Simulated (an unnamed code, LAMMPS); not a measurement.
**What do other settings change for 47In2O3-53ZnO (mol %) with crystalline order left by the classical run (65 atoms)?**

Density of this cell: 6.54 g/cm³. The cell holds 65 atoms: 18 In, 10 Zn and 37 O. Cell: a = 9.441 Å, b = 9.441 Å, c = 9.441 Å, α = 90.0°, β = 90.0°, γ = 90.0°. 65 atoms (18 Sc, 10 Zn, 37 O) placed at random at 4.13 g/cm³, melted at 5000 K for 10 ps at fixed volume with the Morse and Coulomb pair potential with partial charges (Pedone, Malavasi, Menziani, Cormack and Segre, J. Phys. Chem. B 110, 11780 (2006)). Quenched from 5000 K to 300 K at 300 K/ps and fixed volume, held 10 ps at zero pressure, then minimised at fixed cell. Then Sc was replaced by In and the cell scaled by 1.027 (the potential has no terms for the new elements, so the cell is a start for a DFT relaxation).

Geometry: as built.

Reference run: Kohn-Sham DFT, PBE, PAW (set soft_2), plane waves (unnamed code), cutoff 420 eV, k-mesh 2×2×2, gaussian smearing of 0.05 eV.

```
r.m.s. force component                           : 0.3519 eV/Å
pressure                                         : 1.732 GPa
gap (highest filled to lowest empty level) : 0.3175 eV
SCF cycles                                       : 10
time                                             : 65 s on 4 threads of Intel Xeon Platinum 8375C at 2.90GHz (Ice Lake), shared host
```

Variants, in no order:
A. cutoff 200 eV
B. k-mesh 3×3×3
C. Γ point alone

Q: Order the variants from the smallest to the largest r.m.s. change of the forces.

B, C, A.

```
         variant  Δ force, r.m.s. (meV/Å)  share of r.m.s. force (%)
 B. k-mesh 3×3×3                     1.15                      0.328
C. Γ point alone                     36.6                       10.4
A. cutoff 200 eV                      534                        152
```

[Logs are printed without paths, hosts, clocks, repeated set-up lines and the standing remarks that a program may print on its own settings, such as how far it seeks lower states.]

[Hosts, paths, dates, database ids (printed as entryN), source tags and the programs' standing remarks are cut or masked in the printed files.]
